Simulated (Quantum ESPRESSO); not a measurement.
## SrO (Fm-3m): thermal conductivity from displaced supercells

How well does the lattice of SrO conduct heat, and how do the transport settings change the answer?

Measurements to reproduce:
- thermal conductivity 12 W/m/K near room temperature (given in “Combining the AFLOW GIBBS and Elastic Libraries to efficiently and robustly screen thermo-mechanical properties of solids”, 2017, arXiv:1611.05714)
- thermal conductivity 12 W/m/K near room temperature (given in “Predicting the lattice thermal conductivity of solids by solving the Boltzmann transport equation: AFLOW - AAPL an automated, accurate and efficient framework”, 2017, arXiv:1611.05481)

Method: DFT LDA, scalar-relativistic, plane waves, GBRV ultrasoft pseudopotentials, in Quantum ESPRESSO 7.5.

The database entry behind the starting cell differs from later determinations by our own check (about 0.5 % short), so it need not match the best structure at ambient conditions.

## (1) Set-up

It takes space group Fm-3m (No. 225, cubic). Conventional cell: a = 5.133 Å, b = 5.133 Å, c = 5.133 Å, α = 90.00°, β = 90.00°, γ = 90.00°. Nearest to Sr lie 6 O at 2.57 Å. Nearest to O lie 6 Sr at 2.57 Å. Farther neighbours and most contacts between anions are not listed.

## (2) Probe on a coarse mesh

Before spending time, one coarse run tells the gap and the pressure of the starting cell.

The input, probe.in:

```
&CONTROL
  calculation = 'scf'
  prefix      = 'x'
  outdir      = './tmp'
  pseudo_dir  = './pseudo'
  tprnfor     = .true.
  tstress     = .true.
  verbosity   = 'high'
/
&SYSTEM
  ibrav       = 0
  nat         = 2
  ntyp        = 2
  ecutwfc     = 45.0
  ecutrho     = 270.0
  occupations = 'smearing'
  smearing    = 'gaussian'
  degauss     = 0.01
/
&ELECTRONS
  conv_thr         = 1.0d-07
  mixing_beta      = 0.7
  electron_maxstep = 100
/
ATOMIC_SPECIES
 Sr     87.6200  Sr.upf
 O      15.9990  O.upf
CELL_PARAMETERS angstrom
     0.000000000    2.566300000    2.566300000
     2.566300000    0.000000000    2.566300000
     2.566300000    2.566300000    0.000000000
ATOMIC_POSITIONS crystal
 Sr     0.500000000   0.500000000   0.500000000
 O      0.000000000   0.000000000   0.000000000
K_POINTS automatic
 6 6 6 0 0 0
```

The run is started by

```bash
$ OMP_NUM_THREADS=1 mpirun -n 8 pw.x -nk 8 -in probe.in > probe.out
```

What it wrote:

```text
Program PWSCF v.7.5

     This program is part of the open-source Quantum ESPRESSO suite
     for quantum simulation of materials; please cite
         "P. Giannozzi et al., J. Phys.:Condens. Matter 21 395502 (2009);
         "P. Giannozzi et al., J. Phys.:Condens. Matter 29 465901 (2017);
         "P. Giannozzi et al., J. Chem. Phys. 152 154105 (2020);
     in publications or presentations arising from this work. More details at

     Message from routine setup:
     using ibrav=0 with symmetry is DISCOURAGED, use correct ibrav instead

     G-vector sticks info
     --------------------
     sticks:   dense  smooth     PW     G-vecs:    dense   smooth      PW
     Sum         871     583    187                16961     9377    1639

     Using Slab Decomposition

     bravais-lattice index     =            0
     lattice parameter (alat)  =       6.8584  a.u.
     unit-cell volume          =     228.1124 (a.u.)^3
     number of atoms/cell      =            2
     number of atomic types    =            2
     number of electrons       =        16.00
     number of Kohn-Sham states=           12
     kinetic-energy cutoff     =      45.0000  Ry
     charge density cutoff     =     270.0000  Ry
     scf convergence threshold =      1.0E-07
     mixing beta               =       0.7000
     number of iterations used =            8  plain     mixing
     Exchange-correlation= SLA  PZ   NOGX NOGC
                           (   1   1   0   0   0   0   0)

     celldm(1)=   6.858376  celldm(2)=   0.000000  celldm(3)=   0.000000
     celldm(4)=   0.000000  celldm(5)=   0.000000  celldm(6)=   0.000000

     crystal axes: (cart. coord. in units of alat)
               a(1) = (   0.000000   0.707107   0.707107 )
               a(2) = (   0.707107   0.000000   0.707107 )
               a(3) = (   0.707107   0.707107   0.000000 )

     reciprocal axes: (cart. coord. in units 2 pi/alat)
               b(1) = ( -0.707107  0.707107  0.707107 )
               b(2) = (  0.707107 -0.707107  0.707107 )
               b(3) = (  0.707107  0.707107 -0.707107 )

     PseudoPot. # 1 for Sr read from file:
     ./pseudo/Sr.upf
     Pseudo is Ultrasoft + core correction, Zval = 10.0
     Using radial grid of  883 points,  6 beta functions with:
                l(1) =   0
                l(2) =   0
                l(3) =   1
                l(4) =   1
                l(5) =   2
                l(6) =   2
     Q(r) pseudized with  6 coefficients,  rinner =    1.400   1.400   1.400
                                                       1.400   1.400

     PseudoPot. # 2 for O  read from file:
     ./pseudo/O.upf
     Pseudo is Ultrasoft + core correction, Zval =  6.0
     Using radial grid of  737 points,  5 beta functions with:
                l(1) =   0
                l(2) =   0
                l(3) =   1
                l(4) =   1
                l(5) =   2
     Q(r) pseudized with  8 coefficients,  rinner =    0.900   0.900   0.900
                                                       0.900   0.900

     atomic species   valence    mass     pseudopotential
     Sr               10.00    87.62000     Sr( 1.00)
     O                 6.00    15.99900     O ( 1.00)

     48 Sym. Ops., with inversion, found

                                    s                        frac. trans.

      isym =  1     identity

 cryst.   s( 1) = (     1          0          0      )
                  (     0          1          0      )
                  (     0          0          1      )

 cart.    s( 1) = (  1.0000000 -0.0000000  0.0000000 )
                  ( -0.0000000  1.0000000  0.0000000 )
                  ( -0.0000000  0.0000000  1.0000000 )

      isym =  2     180 deg rotation - cart. axis [0,0,1]

 cryst.   s( 2) = (     0          1         -1      )
                  (     1          0         -1      )
                  (     0          0         -1      )

 cart.    s( 2) = ( -1.0000000  0.0000000  0.0000000 )
                  (  0.0000000 -1.0000000  0.0000000 )
                  (  0.0000000 -0.0000000  1.0000000 )

      isym =  3     180 deg rotation - cart. axis [0,1,0]

 cryst.   s( 3) = (     0         -1          1      )
                  (     0         -1          0      )
                  (     1         -1          0      )

 cart.    s( 3) = ( -1.0000000 -0.0000000 -0.0000000 )
                  (  0.0000000  1.0000000 -0.0000000 )
                  (  0.0000000  0.0000000 -1.0000000 )

      isym =  4     180 deg rotation - cart. axis [1,0,0]

 cryst.   s( 4) = (    -1          0          0      )
                  (    -1          0          1      )
                  (    -1          1          0      )

 cart.    s( 4) = (  1.0000000  0.0000000 -0.0000000 )
                  ( -0.0000000 -1.0000000 -0.0000000 )
                  ( -0.0000000 -0.0000000 -1.0000000 )

      isym =  5     180 deg rotation - cart. axis [1,1,0]

 cryst.   s( 5) = (    -1          0          1      )
[...]
cart.    s( 5) = ( -0.0000000  1.0000000 -0.0000000 )
[...]
isym =  6     180 deg rotation - cart. axis [1,-1,0]

 cryst.   s( 6) = (     0         -1          0      )
[...]
cart.    s( 6) = (  0.0000000 -1.0000000 -0.0000000 )
[...]
isym =  7      90 deg rotation - cart. axis [0,0,-1]

 cryst.   s( 7) = (     0          1          0      )
[...]
cart.    s( 7) = (  0.0000000  1.0000000  0.0000000 )
[...]
isym =  8      90 deg rotation - cart. axis [0,0,1]

 cryst.   s( 8) = (     1          0         -1      )
[...]
cart.    s( 8) = ( -0.0000000 -1.0000000  0.0000000 )
[...]
isym =  9     180 deg rotation - cart. axis [1,0,1]

 cryst.   s( 9) = (    -1          1          0      )
[...]
cart.    s( 9) = (  0.0000000  0.0000000  1.0000000 )
[...]
isym = 10     180 deg rotation - cart. axis [-1,0,1]

 cryst.   s(10) = (     0          0         -1      )
[...]
cart.    s(10) = ( -0.0000000  0.0000000 -1.0000000 )
[...]
isym = 11      90 deg rotation - cart. axis [0,1,0]

 cryst.   s(11) = (     0          0          1      )
[...]
cart.    s(11) = ( -0.0000000 -0.0000000  1.0000000 )
[...]
isym = 12      90 deg rotation - cart. axis [0,-1,0]

 cryst.   s(12) = (     1         -1          0      )
[...]
cart.    s(12) = (  0.0000000 -0.0000000 -1.0000000 )
[...]
1.0000   1.0000   1.0000   1.0000   1.0000   1.0000   1.0000   1.0000
     0.0000   0.0000   0.0000   0.0000

          k = 0.2357 0.0000-0.0000 (  1171 PWs)   bands (ev):

   -24.3291  -7.6386  -6.1280  -6.1280  -5.4574   6.6001   7.5920   7.5920
    12.7337  12.7572  15.0170  15.0170

     occupation numbers
     1.0000   1.0000   1.0000   1.0000   1.0000   1.0000   1.0000   1.0000
     0.0000   0.0000   0.0000   0.0000

          k = 0.3536 0.1179-0.1179 (  1164 PWs)   bands (ev):

   -24.2686  -8.0820  -6.1990  -6.1937  -5.2421   6.2057   7.1213   7.2786
    12.5986  14.1816  16.0980  16.2648

     occupation numbers
     1.0000   1.0000   1.0000   1.0000   1.0000   1.0000   1.0000   1.0000
     0.0000   0.0000   0.0000   0.0000

          k =-0.2357-0.4714 0.4714 (  1153 PWs)   bands (ev):

   -24.2192  -8.4239  -6.3135  -6.1934  -5.0383   5.9586   6.7500   6.8122
    13.6072  15.0191  16.9857  17.1133

     occupation numbers
     1.0000   1.0000   1.0000   1.0000   1.0000   1.0000   1.0000   1.0000
     0.0000   0.0000   0.0000   0.0000

          k =-0.1179-0.3536 0.3536 (  1166 PWs)   bands (ev):

   -24.2313  -8.3911  -6.3731  -6.1168  -4.9685   5.8640   6.6333   7.0500
    13.9199  14.7725  16.1213  16.7022

     occupation numbers
     1.0000   1.0000   1.0000   1.0000   1.0000   1.0000   1.0000   1.0000
     0.0000   0.0000   0.0000   0.0000

          k = 0.0000-0.2357 0.2357 (  1175 PWs)   bands (ev):

[...]
occupation numbers
[...]
k = 0.4714 0.0000-0.0000 (  1174 PWs)   bands (ev):

[...]
occupation numbers
[...]
k =-0.1179-0.5893 0.5893 (  1155 PWs)   bands (ev):

[...]
occupation numbers
[...]
k =-0.0000-0.4714 0.4714 (  1141 PWs)   bands (ev):

[...]
occupation numbers
[...]
k =-0.7071 0.0000 0.0000 (  1162 PWs)   bands (ev):

   -24.1870  -7.0552  -6.9915  -6.4201  -6.4201   7.2988   7.6212   7.6212
    10.8508  15.5495  17.8604  17.9975

     occupation numbers
     1.0000   1.0000   1.0000   1.0000   1.0000   1.0000   1.0000   1.0000
     0.0000   0.0000   0.0000   0.0000

          k =-0.2357-0.4714 0.7071 (  1173 PWs)   bands (ev):

   -24.2206  -8.1123  -6.4755  -6.2925  -5.2958   6.3356   6.8675   7.3451
    12.6597  14.8557  16.5564  17.1703

     occupation numbers
     1.0000   1.0000   1.0000   1.0000   1.0000   1.0000   1.0000   1.0000
     0.0000   0.0000   0.0000   0.0000

          k =-0.1179-0.3536 0.5893 (  1164 PWs)   bands (ev):

   -24.1964  -8.0984  -6.5992  -6.4394  -5.2654   6.3412   7.0326   7.0991
    13.8354  13.9510  16.7619  17.8759

     occupation numbers
     1.0000   1.0000   1.0000   1.0000   1.0000   1.0000   1.0000   1.0000
     0.0000   0.0000   0.0000   0.0000

          k =-0.7071 0.2357 0.0000 (  1166 PWs)   bands (ev):

   -24.1856  -7.6412  -6.9043  -6.5872  -5.5727   6.7999   7.2632   7.3722
    12.2503  15.2094  16.2390  18.8276

     occupation numbers
     1.0000   1.0000   1.0000   1.0000   1.0000   1.0000   1.0000   1.0000
     0.0000   0.0000   0.0000   0.0000

     the Fermi energy is     8.7067 ev

!    total energy              =    -102.77397411 Ry
     estimated scf accuracy    <          1.4E-09 Ry
     smearing contrib. (-TS)   =      -0.00000000 Ry
     internal energy E=F+TS    =    -102.77397411 Ry

     The total energy is F=E-TS. E is the sum of the following terms:
     one-electron contribution =     -16.03119953 Ry
     hartree contribution      =      16.58225481 Ry
     xc contribution           =     -25.55484812 Ry
     ewald contribution        =     -77.77018127 Ry

     convergence has been achieved in  10 iterations

     negative rho (up, down):  6.610E-02 0.000E+00

     Forces acting on atoms (cartesian axes, Ry/au):

     atom    1 type  1   force =     0.00000000    0.00000000   -0.00000000
     atom    2 type  2   force =    -0.00000000   -0.00000000    0.00000000
     The non-local contrib.  to forces
     atom    1 type  1   force =    -0.00000000    0.00000000    0.00000000
     atom    2 type  2   force =     0.00000000   -0.00000000    0.00000000
     The ionic contribution  to forces
     atom    1 type  1   force =     0.00000000   -0.00000000    0.00000000
     atom    2 type  2   force =     0.00000000    0.00000000    0.00000000
     The local contribution  to forces
     atom    1 type  1   force =    -0.00000000   -0.00000000   -0.00000000
     atom    2 type  2   force =     0.00000000   -0.00000000    0.00000000
     The core correction contribution to forces
     atom    1 type  1   force =    -0.00000000    0.00000000   -0.00000000
     atom    2 type  2   force =     0.00000000    0.00000000   -0.00000000
     The Hubbard contrib.    to forces
     atom    1 type  1   force =     0.00000000    0.00000000    0.00000000
     atom    2 type  2   force =     0.00000000    0.00000000    0.00000000
     The SCF correction term to forces
     atom    1 type  1   force =     0.00000000    0.00000000    0.00000000
     atom    2 type  2   force =    -0.00000000    0.00000000    0.00000000

     Total force =     0.000000     Total SCF correction =     0.000000

     Computing stress (Cartesian axis) and pressure

     negative rho (up, down):  6.610E-02 0.000E+00
          total   stress  (Ry/bohr**3)                   (kbar)     P=      -37.63
  -0.00025581  -0.00000000  -0.00000000          -37.63       -0.00       -0.00
  -0.00000000  -0.00025581  -0.00000000           -0.00      -37.63       -0.00
  -0.00000000  -0.00000000  -0.00025581           -0.00       -0.00      -37.63

     kinetic stress (kbar)  15260.74      0.00      0.00
                                0.00  15260.74      0.00
                                0.00      0.00  15260.74

     local   stress (kbar)  -6664.69     -0.00      0.00
                               -0.00  -6664.69      0.00
                                0.00      0.00  -6664.69

     nonloc. stress (kbar)   8583.88      0.00      0.00
                                0.00   8583.88      0.00
                                0.00      0.00   8583.88

     hartree stress (kbar)   3564.52      0.00      0.00
                                0.00   3564.52      0.00
                                0.00      0.00   3564.52

     exc-cor stress (kbar)   2611.18      0.00      0.00
                                0.00   2611.18      0.00
                                0.00      0.00   2611.18

     corecor stress (kbar)  -6675.79     -0.00      0.00
                               -0.00  -6675.79      0.00
                                0.00      0.00  -6675.79

     ewald   stress (kbar) -16717.47      0.00     -0.00
                                0.00 -16717.47      0.00
                               -0.00      0.00 -16717.47

     hubbard stress (kbar)      0.00      0.00      0.00
                                0.00      0.00      0.00
                                0.00      0.00      0.00

     DFT-D   stress (kbar)      0.00      0.00      0.00
[...]
XDM     stress (kbar)      0.00      0.00      0.00
[...]
dft-nl  stress (kbar)      0.00      0.00      0.00
                                0.00      0.00      0.00
                                0.00      0.00      0.00

     TS-vdW  stress (kbar)      0.00      0.00      0.00
                                0.00      0.00      0.00
                                0.00      0.00      0.00

     MDB     stress (kbar)      0.00      0.00      0.00
                                0.00      0.00      0.00
                                0.00      0.00      0.00

     3D-RISM stress (kbar)      0.00      0.00      0.00
                                0.00      0.00      0.00
                                0.00      0.00      0.00

     Writing all to output data dir ./tmp/x.save/ :
     XML data file, charge density, pseudopotentials, collected wavefunctions

   JOB DONE.
```

The job ended after 1.8 s (8 MPI ranks of Arm Neoverse V2, shared host).

A gap read on the k-mesh alone can miss the band edges.

This step gave:

| Item | Value |
| --- | --- |
| volume per atom | 16.90 Å³ |
| pressure | -3.763 GPa |
| gap on the k-mesh | 3.159 eV |

The start is under -3.8 GPa at this level and looks like an insulator or semiconductor on this mesh.

(Part 1 of 5 ends here.)

[Logs are printed without paths, hosts, clocks, repeated set-up lines and the standing remarks that a program may print on its own settings, such as how far it seeks lower states.]

[Hosts, paths, dates, database ids (printed as entryN), source tags and the programs' standing remarks are cut or masked in the printed files.]

[A step with changed settings may run another functional than the one named; its input shows which.]

[Of the runs on displaced cells, only some may be shown.]
